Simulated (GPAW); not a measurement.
## Angle-resolved view of bilayer T-TiS2

Aim: the bands that angle-resolved photoemission would see on bilayer T-TiS2, and the vacuum level.

Program: GPAW 26.7.0. Level of theory: DFT, PBE, PAW datasets of GPAW, plane waves, scalar-relativistic. Results are calculated unless marked as measured.

The database entry behind the starting cell is an old determination (1949), so it need not match the best structure at ambient conditions.

### 1. Set-up

Symmetry: P-3m1, No. 164, trigonal system. Conventional cell: a = 3.412 Å, b = 3.412 Å, c = 5.695 Å, α = 90.00°, β = 90.00°, γ = 120.00°. Nearest to Ti lie 6 S at 2.43 Å. Nearest to S lie 3 Ti at 2.43 Å. Farther neighbours and most contacts between anions are not listed.

Coordinates:

```
Ti S
1.0
     3.41200    0.00000    0.00000
    -1.70600    2.95488    0.00000
     0.00000    0.00000    5.69500
Ti S
1 2
Direct
  0.00000 0.00000 0.00000
  0.66667 0.33333 0.75000
  0.33333 0.66667 0.25000
```

### 2. The crystal that the slab is cut from

The crystal itself, as given and without relaxation, is the reference for what the surface changes.

Input file run.py:

```python
import json
import numpy as np
from ase import Atoms
from ase.parallel import paropen
from gpaw import GPAW, PW, FermiDirac, Mixer, MixerDif, setup_paths

atoms = Atoms(['Ti', 'S', 'S'],
              cell=[[3.412, 0.0, 0.0], [-1.706, 2.954879, 0.0], [0.0, 0.0, 5.695]],
              scaled_positions=[[0.0, 0.0, 0.0], [0.666667, 0.333333, 0.75], [0.333333, 0.666667, 0.25]],
              pbc=(True, True, True))
params = dict(mode=PW(420),
              xc='PBE',
              kpts={'size': (12, 12, 6), 'gamma': True},
              occupations=FermiDirac(0.02),
              nbands=-12,
              maxiter=200,
              txt='gs.txt')
atoms.calc = calc = GPAW(**params)
atoms.get_potential_energy()
ef = calc.get_fermi_level()
nk, ns = len(calc.get_ibz_k_points()), calc.get_number_of_spins()
out = dict(free=atoms.get_potential_energy(force_consistent=True), ef=ef, nel=calc.get_number_of_electrons(), cell=atoms.cell[:], frac=atoms.get_scaled_positions(wrap=False),
           eig=[[calc.get_eigenvalues(k, s) for k in range(nk)] for s in range(ns)], forces=atoms.get_forces(apply_constraint=False))
out['site_potential'] = calc.get_atomic_electrostatic_potentials()
dense = calc.fixed_density(kpts={'size': (12, 12, 6), 'gamma': True}, txt='dos.txt')
out['eig_dense'] = [[dense.get_eigenvalues(k, s) for k in range(len(dense.get_ibz_k_points()))] for s in range(ns)]
dos = dense.dos(shift_fermi_level=False)
e = ef + np.arange(-30, 12, 0.05)
out['e'], out['dos'] = e - ef, dos.raw_dos(e, width=0.1)
with paropen('out.json', 'w') as f:
    json.dump(out, f, default=lambda a: a.tolist())
```

On the command line:

```sh
OMP_NUM_THREADS=1 mpirun -n 4 gpaw python run.py > run.log
```

Numbers of over 12 decimals in the logs are rounded to 6 here.

What it wrote:

```text
__  _  _
 | _ |_)|_||  |
 |__||  | ||/\| - 26.7.0

units:  Angstrom and eV
cores:  4
OpenMP: True

Versions:

Paths:

Git-hashes:

OMP_NUM_THREADS: 1

Environment variables:
  GPAW_CPUPY:          False
  GPAW_DEBUG:          False
  GPAW_MPI_BACKEND:    cgpaw
  GPAW_MPI_OPTIONS:    None
  GPAW_NO_C_EXTENSION: False
  GPAW_NO_GPU_MPI:     False
  GPAW_TRACE:          False
  GPAW_USE_GPUS:       False

Input parameters:
  mode=PW(ecut=420.0),
  kpts=MonkhorstPack(size=(12, 12, 6), gamma=True),
  maxiter=200,
  nbands=-12,
  occupations=Occupations(name='fermi-dirac', width=0.02, fixmagmom=False),
  xc=XC(name='PBE')

Diagonalizing LCAO Hamiltonian
Converting LCAO to pw mode

            S

         S

       Ti

Atoms  # Å, Bohr magnetons
|   | symbol |         x |        y |        z |    initial magnetic moments |
|---|--------|-----------|----------|----------|-----------------------------|
| 0 |     Ti |  0.000000 | 0.000000 | 0.000000 | ( 0.0000,  0.0000,  0.0000) |
| 1 |      S |  1.706002 | 0.984959 | 4.271250 | ( 0.0000,  0.0000,  0.0000) |
| 2 |      S | -0.000002 | 1.969920 | 1.423750 | ( 0.0000,  0.0000,  0.0000) |

Unit cell  # Å
| periodic |         x |        y |        z |  lengths |     angles |
|----------|-----------|----------|----------|----------|------------|
|      yes |  3.412000 | 0.000000 | 0.000000 | 3.412000 |  90.000000 |
|      yes | -1.706000 | 2.954879 | 0.000000 | 3.412000 |  90.000000 |
|      yes |  0.000000 | 0.000000 | 5.695000 | 5.695000 | 119.999997 |

Number of symmetries: 2
Symmetry operations  # r_c * U_cc + t_c -> r_c
|   | kind |            matrix            |
|---|------|------------------------------|
| 0 |  E   |  1, 0, 0,  0, 1, 0,  0, 0, 1 |
| 1 |  i   | -1, 0, 0,  0,-1, 0,  0, 0,-1 |

BZ-sampling:
  Number of BZ points: 864
  Number of IBZ points: 436

  Monkhorst-Pack size: [12, 12, 6]
  Monkhorst-Pack shift: [0.041667, 0.041667, 0.083333]

K-points  # in reciprocal-cell coordinates
|     |                                coordinates |     weight |
|-----|--------------------------------------------|------------|
|   0 | ( -0.00000000,  -0.00000000,   0.00000000) | 0.00115741 |
|   1 | ( -0.00000000,  -0.00000000,   0.16666667) | 0.00231481 |
|   2 | ( -0.00000000,  -0.00000000,   0.33333333) | 0.00231481 |
|   3 | ( -0.00000000,  -0.00000000,   0.50000000) | 0.00115741 |
|   4 | ( -0.00000000,   0.08333333,  -0.33333333) | 0.00231481 |
|   5 | ( -0.00000000,   0.08333333,  -0.16666667) | 0.00231481 |
|   6 | ( -0.00000000,   0.08333333,   0.00000000) | 0.00231481 |
|   7 | ( -0.00000000,   0.08333333,   0.16666667) | 0.00231481 |
|   8 | ( -0.00000000,   0.08333333,   0.33333333) | 0.00231481 |
|   9 | ( -0.00000000,   0.08333333,   0.50000000) | 0.00231481 |
| ... |                                            |            |
| 435 | (  0.50000000,   0.50000000,   0.50000000) | 0.00115741 |

Plane wave coefficients: 1148
Cutoff: 420.0 eV

Spin-components: 1 (collinear spins)
Bands:           24
Projectors:      16
Spin-degeneracy: 2
Datatype:        complex128

  Storage: CPU
  Wave functions: 188_017_152 bytes (47_004_288 per core)
  Projectors: 180_183_104 bytes (45_045_776 per core)

Parallelization:
  kpt:    4
  domain: 1
  band:   1

Density:
  Valence electrons: 24.0
  Components: 1
  Grid points: [18 18 27]
  Charge: 0.0  # |e|

Potential:
  Grid points: [18 18 27]

species:
  Ti:
    name:    Titanium
    Z:       22.0
    valence: 12
    core:    10
    charge:  0.0  # [|e|]
    file:    Ti.PBE.gz
    compensation charges:
      type: gauss
      rc: 0.38  # [Å]
      lmax: 2
    cutoffs:
      filter: 2.23  # [Å]
      core: 1.02  # [Å]
    projectors
    | kind |    occ | energy [eV] | rcut [Å] |
    |------|--------|-------------|----------|
    |   3s |  2.000 |     -62.623 |    1.270 |
    |   4s |  2.000 |      -4.466 |    1.270 |
    |   3p |  6.000 |     -38.862 |    1.058 |
    |   4p |  0.000 |      -1.466 |    1.058 |
    |   3d |  2.000 |      -4.258 |    1.058 |
    |    d |        |      22.953 |    1.058 |

    Using partial waves for Ti as LCAO basis

  S:
    name:    Sulfur
    Z:       16.0
    valence: 6
    core:    10
    charge:  0.0  # [|e|]
    file:    S.PBE.gz
    compensation charges:
      type: gauss
      rc: 0.24  # [Å]
      lmax: 2
    cutoffs:
      filter: 1.77  # [Å]
      core: 1.66  # [Å]
    projectors
    | kind |    occ | energy [eV] | rcut [Å] |
    |------|--------|-------------|----------|
    |   3s |  2.000 |     -17.254 |    0.974 |
    |   3p |  4.000 |      -7.008 |    0.979 |
    |    s |        |       9.957 |    0.974 |
    |    p |        |      20.203 |    0.979 |
    |    d |        |       0.000 |    0.900 |

    Using partial waves for S as LCAO basis

Reference energy: -44939.254077  # eV

eigensolver:
  PPCG
  Converge bands: occupied
  niter=2

density mixing:
  MSR1-Mixer
  Pratt-step length: 0.05
  Maximum mixing coefficient: 0.75
  Old densities: 10
  SVD Regularization: 0.005
  Good broyden scale: 1.0
  Trust region scale: 1.0
  Backstep threshold: 4.0
  History deletion threshold: 6.0
  Fourier metric: weight=20.0, sigma=0.015

occupation numbers:
  Fermi-Dirac:
    width: 0.0200  # eV

poisson solver:
  ecut: 3360.0  # eV

xc functional:
  name: PBE with 2 nearest neighbor stencil

Initialization done in: 3.049 s

convergence criteria:
- Maximum [total energy] change in last 3 cyles: 0.0005 eV / valence electron
- Maximum integral of absolute [dens]ity change: 0.0001 electrons / valence electron
- Maximum integral of absolute [eigenst]ate change: 4e-08 eV^2 / valence electron
maximum number of iterations: 200

SCF iterations
|iter     |     time |      energy | eigst |  dens |
|---------|----------|-------------|-------|-------|
|iter:   1|       0s |  -19.475711 | +0.02 |       |
|iter:   2|       5s |  -19.205848 | -2.03 | -1.04 |
|iter:   3|       9s |  -18.647970 | -1.57 | -1.11 |
|iter:   4|      14s |  -18.655831 | -2.90 | -1.55 |
|iter:   5|      18s |  -18.669063 | -3.31 | -1.79 |
|iter:   6|      23s |  -18.661913 | -3.67 | -2.05 |
|iter:   7|      28s |  -18.661537c| -4.93 | -2.70 |
|iter:   8|      32s |  -18.661545c| -6.19 | -3.47 |
|iter:   9|      36s |  -18.661544c| -7.65c| -4.15c|

Converged in 9 steps
SCF loop duration: 40.831 s (4.537 s/step)
Energy contributions relative to reference atoms: (reference = -44939.254077)

Energy contributions:
  Kinetic:          19.416514
  Coulomb:         -21.911426
  Zero:              0.169718
  External:          0.000000
  Xc:              -16.336012
  Entropy:          -0.000677
  Spinorbit:         0.000000
  ----------------------------
  Free energy:     -18.661883
  Extrapolated:    -18.661544

dipole moment: (-5.457378, -9.452458, -18.217919)  # |e|*Ang

Fermi level: 5.866
Eigenvalues  # (at kpt = [-0.000, -0.000, 0.000])
| band index |      eig [eV] | occ [0-2] |
|------------|---------------|-----------|
|          0 |       -51.802 |     2.000 |
|        ... |               |           |
|          2 |       -27.991 |     2.000 |
|          3 |       -27.991 |     2.000 |
|          4 |        -7.891 |     2.000 |
|          5 |        -6.212 |     2.000 |
|          6 |         0.532 |     2.000 |
|          7 |         3.092 |     2.000 |
|          8 |         3.092 |     2.000 |
|          9 |         5.831 |     1.695 |
|         10 |         5.926 |     0.094 |
|         11 |         5.926 |     0.094 |
|         12 |         6.350 |     0.000 |
|         13 |         6.350 |     0.000 |
|         14 |         6.766 |     0.000 |
|         15 |         9.299 |     0.000 |
|         16 |         9.299 |     0.000 |
|         17 |        11.912 |     0.000 |
|        ... |               |           |
|         23 |        18.265 |     0.000 |

No gap
No difference between direct/indirect transitions

Forces  # eV/Ang
|        x |        y |        z |
|----------|----------|----------|
|  0.00000 |  0.00000 |  0.00000 |  # Ti   0
| -0.00001 |  0.00001 |  0.10023 |  # S    1
|  0.00001 | -0.00001 | -0.10023 |  # S    2

Force computation time: 0.212  # s
```

It took 71 s on 4 MPI ranks of Intel Xeon 6975P-C (Granite Rapids), shared host; 4.7 min of CPU time.

This step gave:

* free energy: -18.66 eV
* Fermi energy: 5.866 eV
* DOS at the Fermi level: 0.467 states/eV/cell

The DOS has structure finer than the step of the table below, so its rows give means over 0.5 eV, whole bins alone (the curve runs from -14.9 to 7.9 eV). Peaks (eV: height): -11.90: 6.52, -4.30: 4.27, -2.70: 8.11, -1.40: 3.31, 0.70: 3.14, 1.50: 6.81, 3.10: 4.05.

DOS against E, zero at the Fermi level; means over each step:

E (eV), DOS (states/eV/cell) and a bar:
```
    -14.5       0.00 
    -14.0       0.02 
    -13.5       0.43 ###
    -13.0       0.80 #####
    -12.5       1.79 ###########
    -12.0       4.78 ##############################
    -11.5       0.18 #
    -11.0       0.00 
    -10.5       0.00 
    -10.0       0.00 
     -9.5       0.00 
     -9.0       0.00 
     -8.5       0.00 
     -8.0       0.00 
     -7.5       0.00 
     -7.0       0.00 
     -6.5       0.00 
     -6.0       0.00 
     -5.5       0.12 #
     -5.0       1.25 ########
     -4.5       2.98 ###################
     -4.0       2.26 ##############
     -3.5       2.00 ############
     -3.0       3.81 ########################
     -2.5       4.32 ###########################
     -2.0       2.34 ###############
     -1.5       2.81 #################
     -1.0       1.32 ########
     -0.5       0.64 ####
      0.0       0.53 ###
      0.5       2.27 ##############
      1.0       2.05 #############
      1.5       4.82 ##############################
      2.0       2.47 ###############
      2.5       0.19 #
      3.0       3.10 ###################
      3.5       3.28 ####################
      4.0       1.40 #########
      4.5       0.04 
      5.0       0.00 
      5.5       0.03 
      6.0       0.29 ##
      6.5       0.75 #####
      7.0       1.46 #########
      7.5       2.16 #############
```

The DOS rests on a finite mesh, so a small value at the Fermi level is uncertain.

(Continued in part 2 of 4.)

[Logs are printed without paths, hosts, clocks, repeated set-up lines and the standing remarks that a program may print on its own settings, such as how far it seeks lower states.]

[Hosts, paths, dates, database ids (printed as entryN), source tags and the programs' standing remarks are cut or masked in the printed files.]

[Maps of the electrostatic potential energy from the unnamed code leave out the sawtooth potential of an applied field or a dipole correction, so their vacuum need not be flat; work functions include it.]
